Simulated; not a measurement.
# Charge state −1 of V_Ga in GaN (F-43m), part 2 of 2

How does the lattice of GaN (F-43m) respond to V_Ga at charge −1, and which states lie at the filling edge? The model is a cell of 54 host atoms with 1 Ga taken out.

Plane-wave PAW DFT, r2SCAN and HSE06; relaxation and single points of a defect supercell at fixed charge in a uniform background.

So far: The starting structure; Relaxing the atoms, r2SCAN.

## Step 3: Single point

Level of this step: plane-wave PAW DFT, r2SCAN; single point of a supercell at fixed charge in a uniform background; PAW set soft_1.

This run also reports how far each state near the gap is spread, and the spin density at the nuclei.

Contents of qm1_M2.semi/input.yaml:

```yaml
crystal:
  checkpoint: "../qm1_M2.relax.run"
  host: checkpoint
total_charge: -1
basis:
  ecutwfc: 500
  xc_grid: 2
hamiltonian:
  xc: r2scan
  pseudopotentials: { kind: paw, paw: { folder: soft_1 } }
kpoints:
  mp_grid: { grid: [2, 2, 2], shift: [0.5, 0.5, 0.5] }
magnetization:
  spin_polarized: true
  initial_magnetization: 2
  spin_locking: { lock_magnetization: hard }
scf:
  occupations: { method: fermi_dirac, width: 0.01 }
  max_iter: 60
output:
  forces: true
  charged_corrections:
    epsilon: 6.0
    static_epsilon: 10.56
    defect_position: [0.333333, 0.666667, 0.666667]
  eigenvalues: true
  eigenstates: { localisation: true }
  efg: {}
checkpoint:
  read: "../qm1_M2.relax.run"
  write: "../qm1_M2.semi.run"
  compress: false
  write_wavefunctions: false
  write_every: 100000
```

On the command line:

```
$ dft run input.yaml --threads 32 --pin off --max-ram 84787MiB --backend cuda --events-out ev --progress --plain --runs-dir out --max-vram 78GiB
```

Numbers of over 12 decimals in the logs are rounded to 6 here.

What it wrote:

```text
[...]
Warning: at least one further symmetry operation maps every atom of the structure, as the run holds it, onto an atom to within 2.84e-5 (fractional), and is not used: no operation is sought that the atoms, as the run holds them, miss by more than 2.00e-5, [...]
[...]
crystal.checkpoint: the structure is that of <dir>, a `relax` run, at its step 9: its result, under r2scan at a charge of -1 e; 53 atoms read, 0 with a starting moment; crystal.structure_sha256 for this input is
[...]
device memory: the entry about to start is reckoned to put 18.3 GiB on a device that reports 169.7 GiB free (of which the cap on the GPU budget leaves the run 78.0 GiB)
GPU FFT provider: cuFFT
GPU libraries: cuBLAS 13.8.1, cuFFT 12.4.0, cuSOLVER 12.3.2
GPU matrix products: emulated (plane waves: as basis.precision tells), large ones in fixed point in workspaces of 1.00 GiB
Crystal: 53 atoms, lattice volume = 614.353 Å³
Basis set: ecut = 500 eV, 15593 PW (Γ), exchange–correlation on 144×144×144 points (8 copies of the dense FFT grid, shifted against one another)
Bands: 291, of which v1, the nominal top of the filled ones, is band 237 counted from 1 (236 counted from 0)
Symmetry: 1 space group operations
[...]
k-points: 4 of 8 (time reversal used)
[...]
Stability of the state it starts from, as read at its close in the collinear treatment: not read, because the mixer in use, unlike msr1, does not test its closes by its own steps (another_mixer); its run was given moments
Starting moments: Σ|m| = 2 μB on 53 of 53 sites; this step starts from the density that it was given
[...]
GPU buffer pool allocated for 373248 grid points (all kernels)
GPU transforms: local potential and band sums: pruned to the plane-wave sphere, on 72×72×72
[...]
iter 1 solved again at ethr=3.08e-12 eV; its pass at ethr=3.10e-3 eV (dr2=1.46e-8 eV) is discarded
[...]
SCF iter   2: F=-108954.910244 eV  HF=-108954.910244 eV  |Δ(HF+E_count)|=  5.82e-11  Δρ=4.25e-7 (↑4.25e-7 ↓4.01e-7)  dr2=5.33e-9  dr2_τ=3.78e-11  dr2_m=1.10e-11  M=2.000 μB ∫|m|=2.439 μB  Hψ=4201
SCF 1 converged in 2 iterations: F = -108954.910244 eV  dr2 = 5.33e-9
[...]
this state was not tested for a lower state beside it, because the mixer in use, unlike msr1, does not test its closes by its own steps (another_mixer; see scf.mixing.algorithm and scf.lower_state_search)
SCF converged after 2 iterations
Magnetization: 2.0000 μB (238.0000 up, 236.0000 down)
Absolute magnetization: 2.4389 μB (∫|ρ↑−ρ↓|, with the PAW one-centre terms)
[...]
Per-site moments (μB) at R_I (Å): [(4.2611256687015816e-5, 0.802819), (-0.000256552, 0.804906), (5.1118826530425896e-5, 0.802874), [... 6 left out ...]
Free energy (F): -108954.910244 eV
[...]
Internal energy: -108954.910242 eV  (E = F + TS)
E sigma→0 (E₀):  -108954.910243 eV
Entropy (-TS):   -0.000002 eV (-0.000 meV/atom)
Fermi energy:    9.935223 (↑ 10.444396, ↓ 9.935223) eV
[...]
--- Forces (eV/Å), atoms counted from 1 ---
  atom   1  Ga     0.00027004    -0.00056671    -0.00056906
  atom   2  N      0.00025643     0.00016884    -0.00020793
  [... 2 atoms left out ...]
  atom   5  Ga     0.00124063    -0.00059003     0.00254551
  [... 1 atom left out ...]
  [... 47 more lines of this table ...]
  max |Σ_I F_I| component: 4.63e-3 eV/Å
--- PAW observables at the nuclei: V_zz in 10²¹ V/m², potentials from the cell's mean, atoms counted from 1 ---
  [...]
--- Charged-cell corrections in eV (Makov–Payne, q = -1.000 e, ε = 6.000 of the electrons, 10.560 with the ions) ---
[...]
E_corr1          = +0.407697  (monopole, q²α_M/2εL)
  F Makov-Payne    = n/a  (the rows are of the electrons' constant alone; dft place-levels tells what screens the charge)
[...]
--- Band table (eV; the first three rows and the last of 8) ---
[...]
```

Run time: 5.2 s. Hardware: 1 × NVIDIA GB200 with 32 threads of Arm Neoverse V2, shared host; peak memory 2.8 GiB.

States next to the filling edge at the first k-point, on the run's own zero (eigenstates.tsv). The participation number counts the atoms that a state is spread over, of 53; bands count from 0.

```
spin  band  energy (eV)  occupation  participation  largest share on  share
down   230        8.400        1.00            8.2               N18   0.18
down   231        8.447        1.00           28.9               N35   0.08
down   232        8.447        1.00           28.9               N35   0.08
down   233        8.806        1.00           31.7               N35   0.05
down   234        8.806        1.00           31.7               N35   0.05
down   235        9.833        1.00            3.1               N35   0.55
down   236       10.144        0.00            4.0               N18   0.45
down   237       10.145        0.00            4.0               N34   0.38
down   238       11.950        0.00           51.4               N10   0.02
down   239       13.653        0.00           50.7              Ga36   0.03
down   240       13.742        0.00           48.5              Ga27   0.03
  up   232        8.336        1.00           28.0               N28   0.07
  up   233        8.605        1.00           19.5               N34   0.13
  up   234        8.605        1.00           19.5               N18   0.16
  up   235        8.694        1.00            4.1               N35   0.47
  up   236        8.988        1.00           16.5               N34   0.15
  up   237        8.988        1.00           16.5               N18   0.18
  up   238       11.894        0.00           51.5               N10   0.02
  up   239       13.619        0.00           51.3              Ga36   0.03
  up   240       13.722        0.00           46.2               Ga9   0.03
  up   241       13.739        0.00           48.5              Ga27   0.03
  up   242       13.739        0.00           48.5              Ga15   0.03
```

Under r2SCAN at the first k-point of a 2×2×2 shifted mesh, the highest filled state is spin down, spread over 3 of 53 atoms, and the lowest empty one, 0.31 eV above it, is spin down, spread over 4 of 53 atoms.

The largest moments in the atoms' spheres: N34 0.34, N30 0.34, N18 0.34, N35 0.30, N20 0.06, N49 0.06 μB.

Contact couplings A = (2/3) μ0 ge μB gN μN ρs / (2S h), for each element's most abundant magnetic isotope:

```csv
atom,isotope,distance from the centre (Å),contact spin density (e/Å³),A (MHz)
Ga21,69Ga,3.16,-0.637,-50.8
Ga50,69Ga,3.16,-0.637,-50.8
Ga46,69Ga,3.16,-0.636,-50.7
Ga25,69Ga,3.15,-0.636,-50.7
Ga5,69Ga,3.16,-0.636,-50.7
Ga13,69Ga,3.15,-0.636,-50.7
Ga33,69Ga,3.17,-0.601,-47.9
Ga29,69Ga,3.16,-0.601,-47.9
Ga17,69Ga,3.16,-0.601,-47.9
Ga31,69Ga,3.15,-0.543,-43.3
```

## Step 4: Single point, HSE06

Exact exchange opens the gap and lessens the self-interaction that spreads bound carriers; this run is a single point, since a relaxation would cost many times more. This run also reports how far each state near the gap is spread, and the spin density at the nuclei.

qm1_M2.hybm/input.yaml, as its differences from qm1_M2.semi/input.yaml of step 3:

```diff
@@ -5,6 +5,6 @@
 basis:
-  ecutwfc: 500
+  ecutwfc: 420
   xc_grid: 2
 hamiltonian:
-  xc: r2scan
+  xc: hse06
   pseudopotentials: { kind: paw, paw: { folder: soft_1 } }
@@ -29,4 +29,3 @@
 checkpoint:
-  read: "../qm1_M2.relax.run"
-  write: "../qm1_M2.semi.run"
+  write: "../qm1_M2.hybm.run"
   compress: false
```

What it wrote:

```text
[...]
Crystal: 53 atoms, lattice volume = 614.353 Å³
Basis set: ecut = 420 eV, 12039 PW (Γ), exchange–correlation on 128×128×128 points (8 copies of the dense FFT grid, shifted against one another)
Bands: 291, of which v1, the nominal top of the filled ones, is band 237 counted from 1 (236 counted from 0)
Symmetry: 1 space group operations
[...]
k-points: 4 of 8 (time reversal used)
[...]
Starting moments: Σ|m| = 2 μB on 4 of 53 sites
[...]
SCF iter   2: F=—  HF=-108734.221716 eV  |Δ(HF+E_count)|=    1.54e1  Δρ=2.55e-2 (↑2.51e-2 ↓2.55e-2)  dr2=7.58e0  dr2_m=1.26e-1  M=2.000 μB ∫|m|=2.195 μB  Hψ=5656
[...]
SCF iter  14: F=-108733.809181 eV  HF=-108733.809183 eV  |Δ(HF+E_count)|=   1.23e-6  Δρ=1.13e-5 (↑8.82e-6 ↓1.13e-5)  dr2=2.29e-6  dr2_m=2.76e-7  M=2.000 μB ∫|m|=2.252 μB  Hψ=4313
[...]
Per-site moments (μB) at R_I (Å): [(2.8295818589722797e-5, 0.802819), (-0.000468269, 0.804906), (3.884406900552895e-5, 0.802874), [... 6 left out ...]
Free energy (F): -108745.578663 eV
Frozen-core exchange: fock
[...]
Internal energy: -108745.578663 eV  (E = F + TS)
E sigma→0 (E₀):  -108745.578663 eV
Entropy (-TS):   -0.000000 eV (-0.000 meV/atom)
Fermi energy:    9.965249 (↑ 10.267055, ↓ 9.965249) eV
[...]
--- Forces (eV/Å), atoms counted from 1 ---
  atom   1  Ga     0.00319217     0.00124967     0.00128513
  atom   2  N      0.00862384    -0.00287470    -0.00300564
  [... 2 atoms left out ...]
  atom   5  Ga     0.06346071    -0.04906933     0.05123925
  [... 1 atom left out ...]
  [... 47 more lines of this table ...]
  max |Σ_I F_I| component: 1.22e-4 eV/Å
[...]
E_corr1          = +0.407697  (monopole, q²α_M/2εL)
[...]
--- Band table (eV; the first three rows and the last of 8) ---
[...]
[key lines of the parts left out:]
Magnetization: 2.0000 μB (238.0000 up, 236.0000 down)
```

It took 39 s on 1 × NVIDIA GB200 with 32 threads; peak memory 4 GiB.

In the SCF lines HF is the Harris–Foulkes energy and dr2 the Hartree energy of the density residual, in eV; the loop may stop once dr2 is under the threshold and the program's other checks hold. Hψ counts applications of the Hamiltonian.

Under HSE06 at a 2×2×2 shifted mesh the largest force component on this structure is 0.07 eV/Å.

Under HSE06 at the first k-point of a 2×2×2 shifted mesh, the highest filled state is spin down, spread over 3 of 53 atoms, and the lowest empty one, 0.46 eV above it, is spin down, spread over 4 of 53 atoms.

The largest moments in the atoms' spheres: N34 0.36, N30 0.36, N18 0.36, N35 0.29, N49 0.06, N20 0.06 μB.

Isotropic hyperfine couplings from the contact spin densities (Fermi contact term with core polarisation, no dipolar part), the largest:

```csv
atom,isotope,distance from the centre (Å),contact spin density (e/Å³),A (MHz)
Ga50,69Ga,3.16,-0.662,-52.8
Ga46,69Ga,3.16,-0.662,-52.8
Ga21,69Ga,3.16,-0.662,-52.8
Ga25,69Ga,3.15,-0.662,-52.7
Ga5,69Ga,3.16,-0.661,-52.7
```

From the caveats of place-levels on the HSE06 run of this state at a 2×2×2 shifted mesh, each cut to its opening words:

- charge −1 (2 μB): how wide its charge is, is not read beside other atoms or cores, and a band state would take no correction
- charge −1 (2 μB): its alignment with the host at atomic sites is doubtful: the mean over the far sites moves by +0.0987 eV from their farther parts to their nearer, more than [...]
- charge −1 (2 μB): it set out from the moments of a save, which an earlier run chose
- charge −1 (2 μB): flagged: stability check not made

## Step 5: What came out

```json
{"charge": "−1", "total moment": "2.00 μB, locked in the input", "energy gained in the first finished relaxation of this state as set up": "1.95 eV, from the randomly displaced start", "largest displacement from the ideal sites (r2SCAN)": "0.16 Å", "atoms nearest to the centre (r2SCAN)": "N 2.10, N 2.10, N 2.10, N 2.11, Ga 3.15, Ga 3.15, Ga 3.15, Ga 3.16, Ga 3.16, Ga 3.16, Ga 3.16, Ga 3.16, Ga 3.16, Ga 3.16 Å", "correction by place-levels, image charge and alignment (HSE06)": "0.67 eV", "highest filled state at the first k-point (r2SCAN, 2×2×2 shifted mesh)": "spin down, spread over 3 of 53 atoms", "lowest empty state at the first k-point (r2SCAN, 2×2×2 shifted mesh)": "0.31 eV above it, spin down, spread over 4 of 53 atoms", "largest moment in an atom's sphere (r2SCAN, 2×2×2 shifted mesh)": "0.34 μB on N34, 2.1 Å from the centre; 2 others come within a tenth of that", "largest contact hyperfine coupling (r2SCAN, 2×2×2 shifted mesh)": "-51 MHz (69Ga, Ga21)", "highest filled state at the first k-point (HSE06, 2×2×2 shifted mesh)": "spin down, spread over 3 of 53 atoms", "lowest empty state at the first k-point (HSE06, 2×2×2 shifted mesh)": "0.46 eV above it, spin down, spread over 4 of 53 atoms", "largest moment in an atom's sphere (HSE06, 2×2×2 shifted mesh)": "0.36 μB on N34, 2.1 Å from the centre; 2 others come within a tenth of that", "largest contact hyperfine coupling (HSE06, 2×2×2 shifted mesh)": "-53 MHz (69Ga, Ga50)"}
```

In words: At charge −1 the cell relaxes by 1.95 eV from its start (a figure that depends in part on that start) in its first finished relaxation; after the last one (r2SCAN) atoms stand up to 0.16 Å from the ideal sites; at the first k-point (r2SCAN, 2×2×2 shifted mesh) the highest filled state is spread over 3 of 53 atoms and the lowest empty one lies 0.31 eV above it. place-levels (HSE06) holds charge −1 at 2 μB (lowest) and 0 μB (1.03 eV over the lowest), and puts (0/−1) at 1.55 eV and (−1/−2) at 2.07 eV above the valence top, with a gap of 3.00 eV. The energy fell by 1.945 eV from the randomly displaced start; against the sites as typed, N34 ends farthest off, by 0.16 Å, once the mean shift is taken out. What this leaves open (r2SCAN results): r2SCAN makes the gap too small and tends to spread out bound carriers.

[Logs are printed without paths, hosts, clocks, repeated set-up lines and the standing remarks that a program may print on its own settings, such as how far it seeks lower states.]

[Hosts, paths, dates, database ids (printed as entryN), source tags and the programs' standing remarks are cut or masked in the printed files.]

[A defect's name tells the site on which it was built; relaxed atoms can leave that site.]

[For some hosts the program warned that the k-mesh of the response run may be too coarse for force constants and the static dielectric constant; such warnings are not shown here.]
